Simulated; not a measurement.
**Bands, cutoff and cost in G0W0 for LiTaO3 (R3c)**

Wanted: a G0W0 gap for LiTaO3 (R3c) that is converged in bands and cutoff, or an estimate of the limit.

Program: an electronic-structure code. Level of theory: G0W0 on LDA, plane waves, PAW. Results are calculated unless marked as measured.

## 1. Set-up

The structure is trigonal, space group R3c (No. 161). The conventional cell has a = 5.154 Å, b = 5.154 Å, c = 13.783 Å, α = 90.00°, β = 90.00°, γ = 120.00°. Nearest to Li lie 6 O at 2.04 to 2.31 Å. Nearest to Ta lie 6 O at 1.91 to 2.07 Å. Nearest to O lie 2 Ta at 1.91 to 2.07 Å and 2 Li at 2.04 to 2.31 Å. Farther neighbours and most contacts between anions are not listed.

The cell and positions come from the Crystallography Open Database and are kept as given unless a step says otherwise. Spin-orbit coupling is left out unless a step names it. The default PAW set here is soft_2. Its files were made with PBE.

## 2. 95 empty bands, screening to 54 eV

Now the one-shot GW correction: screening in the RPA, then the self-energy of the levels asked for.

Contents of input.yaml:

```yaml
crystal:
  lattice:
    - [2.577, 1.4878316437, 4.5943333333]
    - [-2.577, 1.4878316437, 4.5943333333]
    - [0.0, -2.9756632874, 4.5943333333]
  atoms:
    - { symbol: Li, position: [0.2808, 0.2808, 0.2808] }
    - { symbol: Li, position: [0.7808, 0.7808, 0.7808] }
    - { symbol: Ta, position: [0.0009, 0.0009, 0.0009] }
    - { symbol: Ta, position: [0.5009, 0.5009, 0.5009] }
    - { symbol: O, position: [0.11927, 0.3637, 0.72643] }
    - { symbol: O, position: [0.72643, 0.11927, 0.3637] }
    - { symbol: O, position: [0.3637, 0.72643, 0.11927] }
    - { symbol: O, position: [0.22643, 0.8637, 0.61927] }
    - { symbol: O, position: [0.8637, 0.61927, 0.22643] }
    - { symbol: O, position: [0.61927, 0.22643, 0.8637] }
kpoints:
  mp_grid: { grid: [4, 4, 4] }
hamiltonian:
  xc: lda
scf:
  occupations: { method: fixed }
gw:
  n_empty_bands: 95
  ecut_chi: 54
  qp_bands: [v3, c3]
  qp_kpoints: band_edges
  screening: { model: contour_deformation }
```

On the command line:

```sh
> dft run input.yaml --threads 3 --pin off --max-ram 92160MiB --backend cuda --events-out ev --progress --plain --runs-dir out --devices 1 --max-vram 13GiB  # rebuilt from the run's record
```

Numbers of over 12 decimals in the logs are rounded to 6 here.

The log of the run:

```text
GPUs: using 1 of 1 available (devices: 1).
Engine: dft, x86_64-unknown-linux-gnu
Pseudopotentials: kind: paw
Pseudopotential: Li, paw, valence charge 3, recommended cutoff 420 eV (normal), Li.paw
Pseudopotential: Ta, paw, valence charge 13, recommended cutoff 420 eV (normal), Ta.paw
Pseudopotential: O, paw, valence charge 6, recommended cutoff 420 eV (normal), O.paw
Functional definition: SPW92
  exchange = slater_x
  correlation = pw_c
device memory: the entry about to start is reckoned to put 2.4 GiB on a device that reports 57.8 GiB free (of which the cap on the GPU budget leaves the run 13.0 GiB)
GPU FFT provider: cuFFT
GPU libraries: cuBLAS 13.8.2, cuFFT 12.4.0, cuSOLVER 12.3.4
Crystal: 10 atoms, lattice volume = 105.692 Å³
Basis set: ecut = 420 eV, 2079 PW (Γ)
Bands: 44, of which v1, the nominal top of the filled ones, is band 34 counted from 1 (33 counted from 0)
Symmetry: 6 space group operations
Space group: R3c (ITA 161), of the structure as read, at distance tolerance 4.7e-5 Å
k-points: 13 of 64 (time reversal used)
Non-local potential: Li, projectors of the file, l = 0: 3, l = 1: 2, l = 2: 1
Non-local potential: Ta, projectors of the file, l = 0: 3, l = 1: 2, l = 2: 2, l = 3: 1
Non-local potential: O, projectors of the file, l = 0: 2, l = 1: 2, l = 2: 1
PAW form: soft (Blöchl's): semilocal exchange-correlation on the pseudo side does not see the compensation charge
PAW frozen core: Ta, regenerated for the run's functional, and the local potential with it (the file was generated under x = pbe(κ = 0.804, μ = 0.219515), c = pbe(β = 0.066725))
PAW frozen core: O, regenerated for the run's functional, and the local potential with it (the file was generated under x = pbe(κ = 0.804, μ = 0.219515), c = pbe(β = 0.066725))
PAW one-centre angular grid: Li, 110 points (default); XC on 64 Gauss nodes
PAW one-centre angular grid: Ta, 590 points (default); XC on 64 Gauss nodes
PAW one-centre angular grid: O, 110 points (default); XC on 64 Gauss nodes
Initial density: superposition of atomic densities (neutral atoms: chi_scale 0, normalization atom), corrected by the library's trained network
Initial wavefunctions: pseudopotential atomic-orbital guess
GPU buffer pool allocated for 64000 grid points (all kernels)
GPU transforms: local potential and band sums: pruned to the plane-wave sphere, on 40×40×40
Functional: x = slater, c = lda
SCF iter   1: F=—  HF=-23112.874648 eV  |F-HF|=—  |Δ(HF+E_count)|=         —  Δρ=2.06e-2  dr2=4.28e-1  ethr=1.77e-3  ⟨swp⟩=5.0  Hψ=2098  notcnv=0  defer=94
preconditioner: auto → Resta (q_TF=auto, 2.535 Å⁻¹)  ε∞=5.2  [insulator: Δε(μ)=3.503 eV  Ē_g=12.228 eV  n_scr=26 (ndim 8)  ℏωp=25.0 eV  f_vac=0.018  ε∞_Penn≈5.2]
SCF iter   2: F=—  HF=-23112.773782 eV  |F-HF|=—  |Δ(HF+E_count)|=   1.01e-1  Δρ=6.56e-3  dr2=2.14e-2  ethr=6.29e-4  ⟨swp⟩=2.0  Hψ=927  notcnv=0  defer=99
SCF iter   3: F=—  HF=-23112.767026 eV  |F-HF|=—  |Δ(HF+E_count)|=   6.76e-3  Δρ=2.35e-3  dr2=3.11e-3  ethr=3.15e-5  ⟨swp⟩=2.0  Hψ=845  notcnv=0  defer=104
SCF iter   4: F=—  HF=-23112.765789 eV  |F-HF|=—  |Δ(HF+E_count)|=   1.24e-3  Δρ=4.65e-4  dr2=1.75e-4  ethr=4.57e-6  ⟨swp⟩=2.0  Hψ=964  notcnv=0  defer=104
SCF iter   5: F=—  HF=-23112.765763 eV  |F-HF|=—  |Δ(HF+E_count)|=   2.62e-5  Δρ=5.67e-5  dr2=5.83e-6  ethr=2.57e-7  ⟨swp⟩=2.1  Hψ=833  notcnv=0  defer=50
SCF iter   6: F=—  HF=-23112.765762 eV  |F-HF|=—  |Δ(HF+E_count)|=   5.93e-7  Δρ=1.97e-5  dr2=5.98e-7  ethr=8.57e-9  ⟨swp⟩=2.9  Hψ=958  notcnv=0  defer=50
SCF iter   7: F=-23112.765762 eV  HF=-23112.765762 eV  |F-HF|=3.69e-9  |Δ(HF+E_count)|=   1.04e-8  Δρ=3.45e-6  dr2=1.50e-8  ethr=1.47e-10  ⟨swp⟩=11.5  Hψ=2108  notcnv=0
SCF 1 converged in 7 iterations: F = -23112.765762 eV  dr2 = 1.50e-8
  greatest PAW one-centre occupation: 1.000 electrons in one spin orbital (limit 2), on the Ta atom at site 3 (counted from 0), in its partial waves of l = 0
device memory: the entry about to start is reckoned to put 3.1 GiB on a device that reports 55.8 GiB free (of which the cap on the GPU budget leaves the run 13.0 GiB)
NSCF: frozen V_eff on 13 k-points
the band table was solved once the SCF had ended and its energy, with any forces and stress, was formed, with the checks that follow a solve (2313 applications of the Hamiltonian). They found nothing against the state; the energy, forces and stress were not computed again (output.eigenvalues in the input reference)
device memory: the entry about to start is reckoned to put 4.0 GiB on a device that reports 55.6 GiB free (of which the cap on the GPU budget leaves the run 13.0 GiB)
NSCF: frozen V_eff on 13 k-points
G₀W₀ screening: q 1/13
[... further progress lines ...]
device memory: the entry about to start is reckoned to put 0.7 GiB on a device that reports 51.1 GiB free (of which the cap on the GPU budget leaves the run 13.0 GiB)
NSCF: frozen V_eff on 1 k-points
device memory: the entry about to start is reckoned to put 0.7 GiB on a device that reports 49.3 GiB free (of which the cap on the GPU budget leaves the run 13.0 GiB)
NSCF: frozen V_eff on 1 k-points
device memory: the entry about to start is reckoned to put 0.7 GiB on a device that reports 49.2 GiB free (of which the cap on the GPU budget leaves the run 13.0 GiB)
NSCF: frozen V_eff on 1 k-points
SCF converged after 7 iterations
Free energy (F): -23112.765762 eV
Harris-Foulkes:  -23112.765762 eV  (|F-HF|=3.69e-9)
Internal energy: -23112.765762 eV  (E = F + TS)
E sigma→0 (E₀):  -23112.765762 eV
Fermi energy:    7.294415 eV
--- Per-component energies (eV) ---
  E_band       = -607.173075
  E_kinetic    = 1816.849474
  E_local      = -4002.347858  (includes V_loc(G=0)·N_el)
  E_nonlocal   = 273.771760
  E_hartree    = 1389.493438
  E_xc         = -888.484591
  E_vxc        = -993.339285  (∫ρ·V_xc dr)
  E_paw        = -17218.737825  (= ΣΔE_a)
  E_vpaw       = -481.108835  (= ΣTr[D̂ρ^β])
  E_aug_tail   = 0.015459  (compensation charges beyond the density's cutoff)
  E_ewald      = -4484.424955
  E_core_change = 1.099334  (= ΣΔE_core)
  E_smearing   = -0.000000  (= −TS)
  E_closure    = 0.000000  (closes the sum)
  Σ components = -23112.765762   (vs F -23112.765762, Δ=0.00e0)
--- Band table (eV; the first three rows and the last of 13) ---
  k-point 0: bands = [... 30 lower, 6.8225, 6.9414, 7.2944, 7.2944, 11.0898, 11.0898, 11.4427, 13.1785, ... 6 higher]
  k-point 1: bands = [... 30 lower, 6.9021, 6.9575, 7.1213, 7.2350, 11.3689, 11.4055, 11.8225, 13.0758, ... 6 higher]
  k-point 2: bands = [... 30 lower, 6.9593, 6.9593, 7.0670, 7.0670, 11.8889, 11.8889, 12.5634, 12.5634, ... 6 higher]
  k-point 12: bands = [... 30 lower, 7.0103, 7.0103, 7.0103, 7.0103, 12.4670, 12.4670, 12.7704, 12.7704, ... 6 higher]
--- G₀W₀: contour deformation, 6 samples at zero and on the imaginary axis and 1 off it, 64 q-points, 95 empty bands' worth ---
  eigenvalues of the whole cell's RPA ε∞ on this k-mesh (on a slab, of 1 + 4πα/V) = 4.9898, 4.9898, 5.0913; static W/v taken at q = 0 is 0.199120
  bands read: the sum over 129 bands ends inside a degenerate multiplet in 4 slots, whose members it reads at an even weight; the widest, k=12: bands 129 to 132 (counted from 1) at 1/4 each
  gw.qp_kpoints: band_edges: 13 of 13 stored k-points solved, in 1 pass; an edge of the gap read off the rows below is read off those points alone
    ik  band        ε_KS         Σx   Σc(E_QP)       V_xc       Z   E_QP_lin       E_QP  E_QP is
     0    32      6.9414   -25.9067     4.6748   -21.1475  0.7582     6.8569     6.8570  root
     0    33      7.2944   -25.9467     4.8622   -20.9754  0.7541     7.1852     7.1854  root
     0    34      7.2944   -25.9467     4.8622   -20.9754  0.7541     7.1852     7.1854  root
     0    35     11.0898   -13.6322    -4.2846   -19.5949  0.8029    12.8035    12.7679  root
     0    36     11.0898   -13.6322    -4.2846   -19.5949  0.8029    12.8035    12.7679  root
     0    37     11.4427   -13.9396    -4.2074   -19.8054  0.7976    13.1378    13.1011  root
     1    32      6.9575   -25.7371     4.8750   -20.7092  0.7526     6.8042     6.8046  root
     1    33      7.1213   -25.5795     4.8837   -20.5486  0.7510     6.9738     6.9741  root
     1    34      7.2350   -25.8763     4.8752   -20.8800  0.7528     7.1137     7.1140  root
     1    35     11.3689   -13.9412    -4.2786   -19.8989  0.7992    13.0852    13.0479  root
     1    36     11.4055   -13.7379    -4.2856   -19.7040  0.7995    13.1236    13.0860  root
     1    37     11.8225   -14.2656    -4.3233   -20.2942  0.7929    13.5704    13.5278  root
     2    32      6.9593   -25.8393     4.9375   -20.7445  0.7522     6.8016     6.8019  root
     2    33      7.0670   -25.6513     4.8981   -20.6020  0.7506     6.9155     6.9159  root
     2    34      7.0670   -25.6513     4.8981   -20.6020  0.7506     6.9155     6.9159  root
     2    35     11.8889   -14.0525    -4.3653   -20.1147  0.7926    13.6281    13.5858  root
     2    36     11.8889   -14.0525    -4.3653   -20.1147  0.7926    13.6281    13.5858  root
     2    37     12.5634   -14.4875    -4.4457   -20.6722  0.7834    14.3543    14.3025  root
     3    32      6.9063   -25.6519     4.8849   -20.6175  0.7509     6.7564     6.7568  root
     3    33      7.1032   -25.9659     4.8122   -21.0408  0.7544     6.9901     6.9903  root
     3    34      7.2051   -25.8072     4.9409   -20.7266  0.7513     7.0651     7.0654  root
     3    35     11.1790   -13.8018    -4.2551   -19.7318  0.8014    12.8898    12.8539  root
     3    36     11.8142   -14.2741    -4.2442   -20.2197  0.7922    13.5579    13.5157  root
     3    37     12.0017   -14.5551    -4.2711   -20.5386  0.7897    13.7576    13.7141  root
[...]
11    36     11.6868   -14.2725    -4.1968   -20.1562  0.7939    13.4135    13.3737  root
    11    37     12.5156   -14.7124    -4.4578   -20.9357  0.7829    14.3344    14.2811  root
    12    32      7.0103   -25.6352     4.8957   -20.5837  0.7508     6.8542     6.8545  root
    12    33      7.0103   -25.6352     4.8957   -20.5837  0.7508     6.8542     6.8545  root
    12    34      7.0103   -25.6352     4.8957   -20.5837  0.7508     6.8542     6.8545  root
    12    35     12.4670   -13.8299    -4.5792   -20.1026  0.7870    14.2083    14.1604  root
    12    36     12.4670   -13.8299    -4.5792   -20.1026  0.7870    14.2083    14.1604  root
    12    37     12.7704   -15.0356    -4.5857   -21.4110  0.7771    14.6210    14.5600  root
```

The job ended after 20 s (1 × NVIDIA H100 80GB HBM3 (shared by 6 runs) with 3 threads of AMD EPYC 7R13 (Zen 3), shared host; peak memory 1.2 GiB; 31 s of CPU time).

This step gave:

```
bands summed                                 : 129
RPA ε∞ on this mesh (eigenvalues)            : 4.990, 4.990, 5.091
plane waves in the screening matrix          : 101
q-points in the mesh                         : 64
G0W0 gap on the mesh                         : 5.583 eV
k of the valence top                         : 0, 0, 0
k of the conduction bottom                   : 0, 0, 0
starting gap on the mesh                     : 3.795 eV
Z at the valence top                         : 0.7541
Z at the conduction bottom                   : 0.8029
least direct G0W0 gap on the computed points : 5.583 eV
```

The gap on the mesh goes from 3.80 eV to 5.58 eV, a correction of +1.79 eV. Between the two edge states, bare exchange in place of the xc potential would open the gap by 10.93 eV, and correlation takes back 9.15 eV.

## 3. 269 empty bands, screening to 108 eV

Another rung: the empty bands reach about as high as the screening cutoff, so the two stay in balance.

input.yaml, as its differences from that of step 2:

```diff
@@ -23,4 +23,4 @@
 gw:
-  n_empty_bands: 95
-  ecut_chi: 54
+  n_empty_bands: 269
+  ecut_chi: 108
   qp_bands: [v3, c3]
```

The log of the run:

```text
GPUs: using 1 of 1 available (devices: 1).
[...]
GPU FFT provider: cuFFT
GPU libraries: cuBLAS 13.8.2, cuFFT 12.4.0, cuSOLVER 12.3.4
Crystal: 10 atoms, lattice volume = 105.692 Å³
Basis set: ecut = 420 eV, 2079 PW (Γ)
Bands: 44, of which v1, the nominal top of the filled ones, is band 34 counted from 1 (33 counted from 0)
Symmetry: 6 space group operations
[...]
k-points: 13 of 64 (time reversal used)
[...]
GPU buffer pool allocated for 64000 grid points (all kernels)
[...]
SCF iter   1: F=—  HF=-23112.874648 eV  |F-HF|=—  |Δ(HF+E_count)|=         —  Δρ=2.06e-2  dr2=4.28e-1  ethr=1.77e-3  ⟨swp⟩=5.0  Hψ=2098  notcnv=0  defer=94
[...]
SCF iter   7: F=-23112.765762 eV  HF=-23112.765762 eV  |F-HF|=3.69e-9  |Δ(HF+E_count)|=   1.04e-8  Δρ=3.45e-6  dr2=1.50e-8  ethr=1.47e-10  ⟨swp⟩=11.5  Hψ=2108  notcnv=0
SCF 1 converged in 7 iterations: F = -23112.765762 eV  dr2 = 1.50e-8
[...]
NSCF: frozen V_eff on 13 k-points
[...]
G₀W₀ screening: q 1/13
[... further progress lines ...]
[...]
SCF converged after 7 iterations
Free energy (F): -23112.765762 eV
[...]
Internal energy: -23112.765762 eV  (E = F + TS)
E sigma→0 (E₀):  -23112.765762 eV
Fermi energy:    7.294415 eV
[...]
--- Band table (eV; the first three rows and the last of 13) ---
  k-point 0: bands = [... 30 lower, 6.8225, 6.9414, 7.2944, 7.2944, 11.0898, 11.0898, 11.4427, 13.1785, ... 6 higher]
  k-point 1: bands = [... 30 lower, 6.9021, 6.9575, 7.1213, 7.2350, 11.3689, 11.4055, 11.8225, 13.0758, ... 6 higher]
  k-point 2: bands = [... 30 lower, 6.9593, 6.9593, 7.0670, 7.0670, 11.8889, 11.8889, 12.5634, 12.5634, ... 6 higher]
  k-point 12: bands = [... 30 lower, 7.0103, 7.0103, 7.0103, 7.0103, 12.4670, 12.4670, 12.7704, 12.7704, ... 6 higher]
[...]
0    32      6.9414   -25.9067     4.3859   -21.1475  0.7509     6.5660     6.5680  root
     0    33      7.2944   -25.9467     4.6022   -20.9754  0.7459     6.9233     6.9253  root
     0    34      7.2944   -25.9467     4.6022   -20.9754  0.7459     6.9233     6.9253  root
     0    35     11.0898   -13.6322    -4.6651   -19.5949  0.7972    12.4078    12.3874  root
     0    36     11.0898   -13.6322    -4.6651   -19.5949  0.7972    12.4078    12.3874  root
     0    37     11.4427   -13.9396    -4.5821   -19.8054  0.7916    12.7474    12.7263  root
     1    32      6.9575   -25.7371     4.6161   -20.7092  0.7451     6.5431     6.5457  root
     1    33      7.1213   -25.5795     4.6350   -20.5486  0.7427     6.7230     6.7254  root
[...]
12    34      7.0103   -25.6352     4.6471   -20.5837  0.7427     6.6034     6.6060  root
    12    35     12.4670   -13.8299    -4.9498   -20.1026  0.7804    13.8176    13.7899  root
    12    36     12.4670   -13.8299    -4.9498   -20.1026  0.7804    13.8176    13.7899  root
    12    37     12.7704   -15.0356    -4.9732   -21.4110  0.7696    14.2076    14.1725  root
```

The job ended after 24 s (1 × NVIDIA H100 80GB HBM3 (shared by 6 runs) with 3 threads; peak memory 1.4 GiB; 36 s of CPU time).

Numbers from this step:

| Item | Value |
| --- | --- |
| bands summed | 303 |
| RPA ε∞ on this mesh (eigenvalues) | 4.933, 4.933, 5.033 |
| plane waves in the screening matrix | 277 |
| q-points in the mesh | 64 |
| G0W0 gap on the mesh | 5.462 eV |
| k of the valence top | 0, 0, 0 |
| k of the conduction bottom | 0, 0, 0 |
| starting gap on the mesh | 3.795 eV |
| Z at the valence top | 0.7459 |
| Z at the conduction bottom | 0.7972 |
| least direct G0W0 gap on the computed points | 5.462 eV |

Against the run with 4×4×4 mesh, 95 empty bands, screening to 54 eV, the gap moves by −0.12 eV.

## 4. 579 empty bands, screening to 180 eV

input.yaml, as its differences from that of step 3:

```diff
@@ -23,4 +23,4 @@
 gw:
-  n_empty_bands: 269
-  ecut_chi: 108
+  n_empty_bands: 579
+  ecut_chi: 180.0
   qp_bands: [v3, c3]
```

The log of the run:

```text
GPUs: using 1 of 1 available (devices: 1).
[...]
GPU FFT provider: cuFFT
GPU libraries: cuBLAS 13.8.2, cuFFT 12.4.0, cuSOLVER 12.3.4
Crystal: 10 atoms, lattice volume = 105.692 Å³
Basis set: ecut = 420 eV, 2079 PW (Γ)
Bands: 44, of which v1, the nominal top of the filled ones, is band 34 counted from 1 (33 counted from 0)
Symmetry: 6 space group operations
[...]
k-points: 13 of 64 (time reversal used)
[...]
1    33      7.1213   -25.5795     4.3981   -20.5486  0.7379     6.4821     6.4886  root
[...]
12    34      7.0103   -25.6352     4.4100   -20.5837  0.7380     6.3621     6.3689  root
    12    35     12.4670   -13.8299    -5.1378   -20.1026  0.7777    13.6219    13.6018  root
    12    36     12.4670   -13.8299    -5.1378   -20.1026  0.7777    13.6219    13.6018  root
    12    37     12.7704   -15.0356    -5.1859   -21.4110  0.7665    13.9844    13.9598  root
[key lines of the parts left out:]
SCF converged after 7 iterations
Free energy (F): -23112.765762 eV
Fermi energy:    7.294415 eV
```

The job ended after 72 s (1 × NVIDIA H100 80GB HBM3 (shared by 6 runs) with 3 threads; peak memory 2.1 GiB).

This step gave:

- bands summed: 613
- RPA ε∞ on this mesh (eigenvalues): 4.911, 4.911, 5.009
- plane waves in the screening matrix: 563
- G0W0 gap on the mesh: 5.534 eV
- k of the valence top: 0, 0, 0
- k of the conduction bottom: 0, 0, 0
- starting gap on the mesh: 3.795 eV
- least direct G0W0 gap on the computed points: 5.534 eV

Against the run with 4×4×4 mesh, 269 empty bands, screening to 108 eV, the gap moves by +0.07 eV.

## 5. Changing the k mesh: 2×2×2 mesh, 269 empty bands, screening to 108 eV

Only the mesh changes. It samples the long-range screening, which converges on its own terms. Bands and cutoff differ from the step before, so it is read against an earlier run that matches them.

input.yaml, as its differences from that of step 4:

```diff
@@ -17,3 +17,3 @@
 kpoints:
-  mp_grid: { grid: [4, 4, 4] }
+  mp_grid: { grid: [2, 2, 2] }
 hamiltonian:
@@ -23,4 +23,4 @@
 gw:
-  n_empty_bands: 579
-  ecut_chi: 180.0
+  n_empty_bands: 269
+  ecut_chi: 108
   qp_bands: [v3, c3]
```

The log of the run:

```text
GPUs: using 1 of 1 available (devices: 1).
[...]
concurrent solve slots: 2 of 3 are kept, ahead of what memory takes: no pass of the eigensolver takes more rounds on 2
[...]
GPU FFT provider: cuFFT
GPU libraries: cuBLAS 13.8.2, cuFFT 12.4.0, cuSOLVER 12.3.4
Crystal: 10 atoms, lattice volume = 105.692 Å³
Basis set: ecut = 420 eV, 2079 PW (Γ)
[...]
1    33      7.0838   -25.7711     4.7739   -20.5998  0.7395     6.6837     6.6863  root
[...]
3    34      7.0269   -25.7553     4.7721   -20.5808  0.7398     6.6218     6.6245  root
     3    35     12.4596   -13.7526    -5.0481   -20.1081  0.7780    13.7948    13.7670  root
     3    36     12.4596   -13.7526    -5.0481   -20.1081  0.7780    13.7948    13.7670  root
     3    37     12.7633   -15.0022    -5.0256   -21.4166  0.7687    14.1865    14.1521  root
[key lines of the parts left out:]
SCF converged after 7 iterations
Free energy (F): -23112.668716 eV
Fermi energy:    7.311202 eV
```

It took 5.9 s on 1 × NVIDIA H100 80GB HBM3 (shared by 6 runs) with 3 threads; peak memory 1.2 GiB.

This step gave:

| Item | Value |
| --- | --- |
| bands summed | 303 |
| RPA ε∞ on this mesh (eigenvalues) | 5.165, 5.165, 5.559 |
| plane waves in the screening matrix | 277 |
| G0W0 gap on the mesh | 5.425 eV |
| k of the valence top | 0, 0, 0 |
| k of the conduction bottom | 0, 0, 0 |
| starting gap on the mesh | 3.766 eV |
| least direct G0W0 gap on the computed points | 5.425 eV |

Against the run with 4×4×4 mesh, 269 empty bands, screening to 108 eV, the gap moves by −0.04 eV, while the start moved by −0.03 eV.

(Part 1 of 2 ends here.)

[Paths, hosts, dates, memory and timing lines, banners, echoed tables and standing remarks are left out of the program output.]

[Logs are printed without paths, hosts, clocks, repeated set-up lines and the standing remarks that a program may print on its own settings, such as how far it seeks lower states.]

[Runs of the session that timed out or met a known fault of the program may be left out.]

[Cells called generated may have been cut or substituted from an entry of the Crystallography Open Database or the Materials Project.]

[Hosts, paths, dates, database ids (printed as entryN), source tags and the programs' standing remarks are cut or masked in the printed files.]
